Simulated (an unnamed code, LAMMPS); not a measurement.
# Glassy 76SiO2-9BaO-7SrO-4Li2O-4ZrO2 (mol %) (128 atoms) in motion

Aim: follow glassy 76SiO2-9BaO-7SrO-4Li2O-4ZrO2 (mol %) (128 atoms) for a short time with forces from DFT, then look at structure and electrons in the last frame.

Calculated with the unnamed code; Kohn-Sham DFT, PBE, PAW (set soft_2), plane waves.

### 1. Starting point

The cell holds 128 atoms: 34 Si, 4 Ba, 3 Sr, 4 Li, 2 Zr and 81 O. Its edges and angles: a = 12.220 Å, b = 12.220 Å, c = 12.220 Å, α = 90.0°, β = 90.0°, γ = 90.0°. 128 atoms (34 Si, 4 Ba, 3 Sr, 4 Li, 2 Zr, 81 O) placed at random at 2.87 g/cm³, melted at 4000 K for 10 ps at fixed volume with the Morse and Coulomb pair potential with partial charges (Pedone, Malavasi, Menziani, Cormack and Segre, J. Phys. Chem. B 110, 11780 (2006)). Quenched from 4000 K to 300 K at 10 K/ps and fixed volume, held 10 ps at zero pressure, then minimised at fixed cell.

Limits known from the start: The quench rate of 10 K/ps far exceeds what a furnace or splat quench reaches, so expect more defects and frozen-in strain than in a real sample. The network of bonds at the start is that of the classical potential that made the cell, and needn't be the one that DFT or experiment would give. Only the Γ point is sampled, in a cell whose shortest periodic width is 12 Å. Spin–orbit coupling is left out, which matters for the levels of the heavy elements.

### 2. The classical run that made the cell

A classical potential makes the cell.

This step: classical MD, Morse and Coulomb pair potential with partial charges (Pedone, Malavasi, Menziani, Cormack and Segre, J. Phys. Chem. B 110, 11780 (2006)) (LAMMPS 22 Jul 2025 - Update 4).

in.lmp

```
# melt-quench of Si34Ba4Sr3Li4Zr2O81
units metal
atom_style charge
boundary p p p
region box block 0 12.3779 0 12.3779 0 12.3779
create_box 6 box
mass 1 28.0850   # Si
mass 2 137.3270   # Ba
mass 3 87.6200   # Sr
mass 4 6.9400   # Li
mass 5 91.2240   # Zr
mass 6 15.9990   # O
create_atoms 1 random 34 82850 NULL overlap 1.5 maxtry 2000
create_atoms 2 random 4 82857 NULL overlap 1.5 maxtry 2000
create_atoms 3 random 3 82864 NULL overlap 1.5 maxtry 2000
create_atoms 4 random 4 82871 NULL overlap 1.5 maxtry 2000
create_atoms 5 random 2 82878 NULL overlap 1.5 maxtry 2000
create_atoms 6 random 81 82885 NULL overlap 1.5 maxtry 2000
pair_style hybrid/overlay pedone 5.5 coul/long 8.0
pair_coeff * * coul/long
pair_coeff 1 6 pedone 0.340554 2.006700 2.100000 1   # Si-O
pair_coeff 2 6 pedone 0.065011 1.547596 3.393410 5   # Ba-O
pair_coeff 3 6 pedone 0.019623 1.886000 3.328330 3   # Sr-O
pair_coeff 4 6 pedone 0.001114 3.429506 2.681360 1   # Li-O
pair_coeff 5 6 pedone 0.206237 2.479675 2.436997 1   # Zr-O
pair_coeff 6 6 pedone 0.042395 1.379316 3.618701 22   # O-O
set type 1 charge 2.4
set type 2 charge 1.2
set type 3 charge 1.2
set type 4 charge 0.6
set type 5 charge 2.4
set type 6 charge -1.2
kspace_style pppm 1.0e-4
neigh_modify delay 0 every 1 check yes
# [... 22 lines left out ...]
thermo 1666
fix md all npt temp 300 300 0.2 iso 0 0 2
run 5000 post no
unfix md
thermo 100
min_style cg
minimize 0 1e-3 2000 20000
write_dump all custom glass.dump id type xs ys zs modify sort id
```

Run with:

```console
$ lmp -in in.lmp -log none -nocite
```

Numbers of over 12 decimals in the logs are rounded to 6 here.

Log:

```text
LAMMPS (22 Jul 2025 - Update 4)
Created orthogonal box = (0 0 0) to (12.3779 12.3779 12.3779)
Created 34 atoms
Created 4 atoms
Created 3 atoms
Created 4 atoms
Created 2 atoms
Created 81 atoms
PPPM initialization ...
  G vector (1/distance) = 0.39108419
  grid = 15 15 15
  estimated relative force accuracy = 3.8137951e-05
   Step          Time           Temp          PotEng         Press         Density
         0   0              0             -2.1031627      610383.43      2.8660166
       100   0.2            0             -15.650934     -26279.676      2.8660166
       106   0.212          0             -15.662794     -27430.489      2.8660166
Minimization stats:
  Stopping criterion = energy tolerance
  Energy initial, next-to-last, final =
     -2.10316266032099  -15.6618515444853  -15.6627943341551
  Force two-norm initial, final = 365.64084 2.1271722
  Iterations, force evaluations = 106 132
   Step          Time           Temp          PotEng         Press         Density
         0   0              4000          -15.662794      9552.886       2.8660166
       500   1              1862.4304     -15.45253      -14144.675      2.8660166
      1000   2              1814.924      -15.443619     -10000.194      2.8660166
[... 3 lines left out ...]
      1666   3.332          4257.4357     -15.054521      35834.945      2.8660166
      2499   4.998          4140.4474     -15.145673      15535.519      2.8660166
      3332   6.664          3885.4511     -15.095293      21096.174      2.8660166
      4165   8.33           4690.4672     -15.004685      29074.197      2.8660166
      4998   9.996          4036.9809     -15.070639      18038.705      2.8660166
[... 2 lines left out ...]
   Step          Time           Temp          PotEng         Press         Density
[... 12 lines left out ...]
   Step          Time           Temp          PotEng         Press         Density
[... 3 lines left out ...]
    194922   389.844        293.61783     -15.788817     -71.265552      3.0110356
    196000   392            333.13515     -15.78574      -6506.7231      2.9784713
   Step          Time           Temp          PotEng         Press         Density
    196000   392            333.13515     -15.785741     -6507.8645      2.9784713
    196014   392.028        333.13515     -15.823131     -2562.9666      2.9784713
Minimization stats:
  Stopping criterion = linesearch alpha is zero
  Energy initial, next-to-last, final =
     -15.7857412379337  -15.8231309119043  -15.8231309119043
  Force two-norm initial, final = 14.21631 0.8473862
  Iterations, force evaluations = 14 61
```

### 3. Dynamics at 300 K

A Langevin thermostat couples each atom to a heat bath, at the price of damped dynamics. The time step is 1.0 fs.

input.yaml

```yaml
crystal:
  lattice:
    - [12.22012, 0.0, 0.0]
    - [0.0, 12.22012, 0.0]
    - [0.0, 0.0, 12.22012]
  atoms:
    - { symbol: Si, position: [0.75957, 0.85166, 0.24814] }
    - { symbol: Si, position: [0.55458, 0.36832, 0.06834] }
    - { symbol: Si, position: [0.0225, 0.2508, 0.55869] }
    - { symbol: Si, position: [0.73406, 0.96574, 0.48593] }
    - { symbol: Si, position: [0.86652, 0.61776, 0.2066] }
    - { symbol: Si, position: [0.06357, 0.17597, 0.90696] }
    - { symbol: Si, position: [0.42983, 0.6858, 0.45559] }
    - { symbol: Si, position: [0.64301, 0.50055, 0.25903] }
    - { symbol: Si, position: [0.15064, 0.37092, 0.74776] }
    - { symbol: Si, position: [0.64458, 0.99173, 0.91434] }
    - { symbol: Si, position: [0.72147, 0.41475, 0.88683] }
    - { symbol: Si, position: [0.93238, 0.35558, 0.01349] }
    - { symbol: Si, position: [0.11545, 0.5147, 0.9404] }
    - { symbol: Si, position: [0.02408, 0.72823, 0.56832] }
    - { symbol: Si, position: [0.27253, 0.64229, 0.26276] }
    - { symbol: Si, position: [0.56197, 0.24097, 0.54255] }
    - { symbol: Si, position: [0.10104, 0.1476, 0.34261] }
    - { symbol: Si, position: [0.05749, 0.5528, 0.37441] }
    - { symbol: Si, position: [0.96436, 0.71434, 0.98966] }
    - { symbol: Si, position: [0.88995, 0.2316, 0.21878] }
    - { symbol: Si, position: [0.03966, 0.02936, 0.69844] }
    - { symbol: Si, position: [0.47254, 0.02505, 0.45163] }
    - { symbol: Si, position: [0.08032, 0.89419, 0.3922] }
    - { symbol: Si, position: [0.60238, 0.21664, 0.79121] }
    - { symbol: Si, position: [0.79718, 0.21908, 0.45232] }
    - { symbol: Si, position: [0.30763, 0.22337, 0.20344] }
    - { symbol: Si, position: [0.63193, 0.59504, 0.72678] }
    - { symbol: Si, position: [0.84454, 0.0222, 0.07495] }
    - { symbol: Si, position: [0.28899, 0.12058, 0.98482] }
    - { symbol: Si, position: [0.31084, 0.4495, 0.0936] }
    - { symbol: Si, position: [0.5497, 0.4829, 0.50343] }
    - { symbol: Si, position: [0.12355, 0.82421, 0.16075] }
    [... 90 atom lines left out ...]
    - { symbol: O, position: [0.20094, 0.86798, 0.43433] }
    - { symbol: O, position: [0.88428, 0.64282, 0.07847] }
    - { symbol: O, position: [0.51733, 0.62434, 0.77822] }
    - { symbol: O, position: [0.12751, 0.48407, 0.80966] }
    - { symbol: O, position: [0.51067, 0.36294, 0.53989] }
    - { symbol: O, position: [0.06181, 0.83591, 0.27765] }
kpoints:
  mp_grid: { grid: [1, 1, 1] }
hamiltonian:
  xc: pbe
scf:
  occupations: { method: fixed }
output:
  forces: true
md:
  timestep: 1.0
  n_steps: 103
  ensemble: nvt_langevin
  temperature: 300
  initial_velocities: maxwell_boltzmann
  seed: 3190
```

Run with:

```console
$ dft run input.yaml --threads 4 --pin off --max-ram 8192MiB --backend cpu --events-out ev --progress --plain --runs-dir out
```

Log:

```text
Warning: md: disabling space-group detection — thermal motion breaks the input geometry's symmetry, so no spatial operation reduces the k-mesh or symmetrises the density; time reversal is kept, so that k and −k are solved as one point where they differ and the mesh holds both, and exact exchange and, on two spinor components, a DFT+U term hold to it where the run has them: [...]
Engine: dft, aarch64-unknown-linux-gnu
Pseudopotentials: kind: paw
Pseudopotential: Si, paw, valence charge 4, recommended cutoff 420 eV (normal), Si.paw
Pseudopotential: Ba, paw, valence charge 10, recommended cutoff 420 eV (normal), Ba.paw
Pseudopotential: Sr, paw, valence charge 10, recommended cutoff 420 eV (normal), Sr.paw
Pseudopotential: Li, paw, valence charge 3, recommended cutoff 420 eV (normal), Li.paw
Pseudopotential: Zr, paw, valence charge 12, recommended cutoff 420 eV (normal), Zr.paw
Pseudopotential: O, paw, valence charge 6, recommended cutoff 420 eV (normal), O.paw
[... 5 lines on functional and potentials left out ...]
Crystal: 128 atoms, lattice volume = 1824.847 Å³
Basis set: ecut = 420 eV, 35585 PW (Γ), exchange–correlation on 180×180×180 points (8 copies of the dense FFT grid, shifted against one another)
Bands: 492, of which v1, the nominal top of the filled ones, is band 364 counted from 1 (363 counted from 0)
Symmetry: 1 space group operations
k-points: 1
[... 13 lines on functional and potentials left out ...]
Initial density: superposition of atomic densities (neutral atoms: chi_scale 0, normalization atom), corrected by the library's trained network
Initial wavefunctions: pseudopotential atomic-orbital guess
Functional: x = pbe(κ = 0.804, μ = 0.219515), c = pbe(β = 0.066725)
SCF iter   1: F=—  HF=-111343.360651 eV  |F-HF|=—  |Δ(HF+E_count)|=         —  Δρ=1.99e-3  dr2=9.06e-2  ethr=1.77e-3  ⟨swp⟩=6.0  Hψ=1735  notcnv=0  defer=123
preconditioner: auto → Resta (q_TF=auto, 2.341 Å⁻¹)  ε∞=3.2  [insulator: Δε(μ)=3.028 eV  Ē_g=15.558 eV  n_scr=388 (ndim 8)  ℏωp=22.8 eV  f_vac=0.145  ε∞_Penn≈3.2]
SCF iter   2: F=—  HF=-111343.365352 eV  |F-HF|=—  |Δ(HF+E_count)|=   4.70e-3  Δρ=1.05e-3  dr2=2.11e-2  ethr=1.24e-5  ⟨swp⟩=3.0  Hψ=868  notcnv=0  defer=126
SCF iter   3: F=—  HF=-111343.370288 eV  |F-HF|=—  |Δ(HF+E_count)|=   4.94e-3  Δρ=4.97e-4  dr2=6.27e-3  ethr=2.90e-6  ⟨swp⟩=3.0  Hψ=656  notcnv=0  defer=112
automatic band count: iteration 3 solves 478 bands in place of 492: the levels show a gap, and the empty bands left out lie too high to hold charge; the band table lists the bands solved (type scf.n_extra_bands for more)
SCF iter   4: F=—  HF=-111343.370710 eV  |F-HF|=—  |Δ(HF+E_count)|=   4.22e-4  Δρ=1.45e-4  dr2=4.92e-4  ethr=8.62e-7  ⟨swp⟩=3.0  Hψ=656  notcnv=0  defer=112
SCF iter   5: F=—  HF=-111343.370814 eV  |F-HF|=—  |Δ(HF+E_count)|=   1.04e-4  Δρ=8.55e-5  dr2=1.21e-4  ethr=6.76e-8  ⟨swp⟩=2.0  Hψ=712  notcnv=0  defer=112
SCF iter   6: F=—  HF=-111343.370855 eV  |F-HF|=—  |Δ(HF+E_count)|=   4.16e-5  Δρ=2.66e-5  dr2=1.26e-5  ethr=1.66e-8  ⟨swp⟩=2.0  Hψ=712  notcnv=0  defer=111
SCF iter   7: F=—  HF=-111343.375039 eV  |F-HF|=—  |Δ(HF+E_count)|=   4.18e-3  Δρ=1.03e-5  dr2=1.88e-6  ethr=1.73e-9  ⟨swp⟩=2.0  Hψ=839  notcnv=0  defer=111
SCF iter   8: F=—  HF=-111343.375040 eV  |F-HF|=—  |Δ(HF+E_count)|=   1.35e-6  Δρ=6.73e-6  dr2=7.33e-7  ethr=2.58e-10  ⟨swp⟩=3.0  Hψ=663  notcnv=0  defer=111
SCF iter   9: F=-111343.375040 eV  HF=-111343.375040 eV  |F-HF|=1.93e-8  |Δ(HF+E_count)|=   6.35e-8  Δρ=1.51e-6  dr2=4.28e-8  ethr=1.37e-11  ⟨swp⟩=3.0  Hψ=1848  notcnv=0
SCF 1 converged in 9 iterations: F = -111343.375040 eV  dr2 = 4.28e-8
  greatest PAW one-centre occupation: 1.000 electrons in one spin orbital (limit 2), on the Li atom at site 44 (counted from 0), in its partial waves of l = 0
md step     0: t =     0.00 fs  T =   297.7 K  F+E_penalty+E_count = -111343.37504047 eV  E_kin = 4.924806 eV  (9 SCF iters)
[... from here on, the SCF cycles and remarks between the steps are left out ...]
md step     1: t =     1.00 fs  T =   301.4 K  F+E_penalty+E_count = -111343.47276333 eV  E_kin = 4.986316 eV  (8 SCF iters)
md step     2: t =     2.00 fs  T =   311.1 K  F+E_penalty+E_count = -111343.60988167 eV  E_kin = 5.147687 eV  (8 SCF iters)
md step     3: t =     3.00 fs  T =   328.0 K  F+E_penalty+E_count = -111343.78910722 eV  E_kin = 5.426909 eV  (9 SCF iters)
md step     4: t =     4.00 fs  T =   343.3 K  F+E_penalty+E_count = -111344.00035212 eV  E_kin = 5.680595 eV  (9 SCF iters)
md step     5: t =     5.00 fs  T =   349.9 K  F+E_penalty+E_count = -111344.23220035 eV  E_kin = 5.789248 eV  (6 SCF iters)
md step     6: t =     6.00 fs  T =   363.4 K  F+E_penalty+E_count = -111344.47072941 eV  E_kin = 6.013311 eV  (6 SCF iters)
md step     7: t =     7.00 fs  T =   375.1 K  F+E_penalty+E_count = -111344.70703490 eV  E_kin = 6.205798 eV  (6 SCF iters)
md step     8: t =     8.00 fs  T =   385.9 K  F+E_penalty+E_count = -111344.94488896 eV  E_kin = 6.385549 eV  (6 SCF iters)
md step     9: t =     9.00 fs  T =   396.3 K  F+E_penalty+E_count = -111345.17627068 eV  E_kin = 6.557309 eV  (6 SCF iters)
md step    10: t =    10.00 fs  T =   417.1 K  F+E_penalty+E_count = -111345.37940441 eV  E_kin = 6.901093 eV  (9 SCF iters)
md step    11: t =    11.00 fs  T =   430.8 K  F+E_penalty+E_count = -111345.54422240 eV  E_kin = 7.128443 eV  (6 SCF iters)
md step    12: t =    12.00 fs  T =   443.5 K  F+E_penalty+E_count = -111345.66573989 eV  E_kin = 7.337693 eV  (6 SCF iters)
md step    13: t =    13.00 fs  T =   439.8 K  F+E_penalty+E_count = -111345.74441287 eV  E_kin = 7.276920 eV  (6 SCF iters)
md step    14: t =    14.00 fs  T =   437.2 K  F+E_penalty+E_count = -111345.77385282 eV  E_kin = 7.234289 eV  (6 SCF iters)
md step    15: t =    15.00 fs  T =   437.9 K  F+E_penalty+E_count = -111345.75264608 eV  E_kin = 7.245425 eV  (6 SCF iters)
md step    16: t =    16.00 fs  T =   437.0 K  F+E_penalty+E_count = -111345.69113761 eV  E_kin = 7.230665 eV  (6 SCF iters)
md step    17: t =    17.00 fs  T =   430.4 K  F+E_penalty+E_count = -111345.59127888 eV  E_kin = 7.121725 eV  (6 SCF iters)
md step    18: t =    18.00 fs  T =   417.9 K  F+E_penalty+E_count = -111345.45428565 eV  E_kin = 6.915061 eV  (6 SCF iters)
md step    19: t =    19.00 fs  T =   399.7 K  F+E_penalty+E_count = -111345.29134499 eV  E_kin = 6.613398 eV  (6 SCF iters)
md step    20: t =    20.00 fs  T =   383.1 K  F+E_penalty+E_count = -111345.11451717 eV  E_kin = 6.338177 eV  (9 SCF iters)
md step    21: t =    21.00 fs  T =   366.2 K  F+E_penalty+E_count = -111344.92305475 eV  E_kin = 6.058658 eV  (6 SCF iters)
md step    22: t =    22.00 fs  T =   348.0 K  F+E_penalty+E_count = -111344.71553998 eV  E_kin = 5.757543 eV  (6 SCF iters)
md step    23: t =    23.00 fs  T =   328.4 K  F+E_penalty+E_count = -111344.49638172 eV  E_kin = 5.434166 eV  (6 SCF iters)
[...]
md step    96: t =    96.00 fs  T =   283.7 K  F+E_penalty+E_count = -111344.10845765 eV  E_kin = 4.694402 eV  (6 SCF iters)
md step    97: t =    97.00 fs  T =   289.3 K  F+E_penalty+E_count = -111344.15483888 eV  E_kin = 4.786112 eV  (6 SCF iters)
md step    98: t =    98.00 fs  T =   296.9 K  F+E_penalty+E_count = -111344.22010561 eV  E_kin = 4.911592 eV  (6 SCF iters)
md step    99: t =    99.00 fs  T =   299.1 K  F+E_penalty+E_count = -111344.29793828 eV  E_kin = 4.949039 eV  (6 SCF iters)
md step   100: t =   100.00 fs  T =   301.4 K  F+E_penalty+E_count = -111344.38450848 eV  E_kin = 4.986904 eV  (8 SCF iters)
md step   101: t =   101.00 fs  T =   301.1 K  F+E_penalty+E_count = -111344.47695439 eV  E_kin = 4.981320 eV  (6 SCF iters)
md step   102: t =   102.00 fs  T =   305.6 K  F+E_penalty+E_count = -111344.57084743 eV  E_kin = 5.056299 eV  (6 SCF iters)
md step   103: t =   103.00 fs  T =   309.7 K  F+E_penalty+E_count = -111344.66259831 eV  E_kin = 5.124751 eV  (8 SCF iters)
SCF converged after 8 iterations
Free energy (F): -111344.662598 eV
Harris-Foulkes:  -111344.662598 eV  (|F-HF|=1.47e-8)
Internal energy: -111344.662598 eV  (E = F + TS)
E sigma→0 (E₀):  -111344.662598 eV
Fermi energy:    4.432244 eV
--- Per-component energies (eV) ---
  E_band       = -3634.004702
  E_kinetic    = 18050.908602
  E_local      = -48443.148895  (includes V_loc(G=0)·N_el)
  E_nonlocal   = 5539.305650
  E_hartree    = 17744.360934
  E_xc         = -9469.286011
  E_vxc        = -10759.005380  (∫ρ·V_xc dr)
  E_paw        = -65266.678138  (= ΣΔE_a)
  E_vpaw       = -3510.996343  (= ΣTr[D̂ρ^β])
  E_aug_tail   = 0.204122  (compensation charges beyond the density's cutoff)
  E_ewald      = -29500.328862
  E_smearing   = -0.000000  (= −TS)
  E_closure    = 0.000000  (closes the sum)
  Σ components = -111344.662598   (vs F -111344.662598, Δ=0.00e0)
--- Forces (eV/Å), atoms counted from 1 ---
  atom   1  Si     2.43296762    -0.61012010     0.59377454
  atom   2  Si    -0.19685529     0.13374751     0.41205694
  atom   3  Si    -1.05146006    -0.07792855    -0.87426409
  atom   4  Si    -1.38266075     0.91479569    -1.27027078
  atom   5  Si     0.46587608    -0.43696128    -0.41549931
  atom   6  Si     0.71254255    -0.54885934    -0.33085276
  atom   7  Si     0.02700660    -0.14238271    -0.47649915
  atom   8  Si     0.82339779    -2.03789194     1.36245977
  atom   9  Si    -0.32431538     1.07827736     0.35239270
  atom  10  Si     0.68578365     0.42413030    -1.29030801
  atom  11  Si    -1.14026145     0.34660412    -0.73382499
  atom  12  Si     1.00978829     0.06914337     2.24156584
  atom  13  Si     1.46439678     1.81567955    -2.02552436
  atom  14  Si    -0.84962046     0.50591335     0.34271765
[...]
atom 127  O      0.40400377     0.49089306    -0.01750507
  atom 128  O      0.16817712    -0.11330865    -1.13195968
  max |Σ_I F_I| component: 5.33e-5 eV/Å
--- MD trajectory: 103 steps, t = 0.0 → 103.0 fs ---
  final state: T = 309.7 K   F+E_penalty+E_count = -111344.66259831 eV   E_kin = 5.124751 eV
```

The job ended after 27 min (4 threads of Arm Neoverse V2, shared host; peak memory 2.8 GiB).

In the SCF lines HF is the Harris–Foulkes energy and dr2 the Hartree energy of the density residual, in eV; the loop may stop once dr2 is under the threshold and the program's other checks hold. Hψ counts applications of the Hamiltonian.

The program notes that it switched symmetry off.

Rows from the run:

```
time (fs)  T (K)  potential (meV/atom)
      0.0    298                   0.0
      7.0    375                 -10.4
     14.0    437                 -18.7
     21.0    366                 -12.1
     27.0    274                  -1.3
     34.0    248                   0.4
     41.0    313                 -11.0
     48.0    373                 -18.7
     55.0    371                 -19.7
     62.0    289                  -7.2
     69.0    287                  -6.7
     76.0    362                 -14.7
     82.0    372                 -14.6
     89.0    320                  -9.1
     96.0    284                  -5.7
    103.0    310                 -10.1
```

Mean square displacement from the first frame to the last: Si 0.028 Å², Ba 0.041 Å², Sr 0.024 Å², Li 0.085 Å², Zr 0.028 Å², O 0.052 Å².

(Continued in part 2 of 2.)

[Logs are printed without paths, hosts, clocks, repeated set-up lines and the standing remarks that a program may print on its own settings, such as how far it seeks lower states.]

[Hosts, paths, dates, database ids (printed as entryN), source tags and the programs' standing remarks are cut or masked in the printed files.]
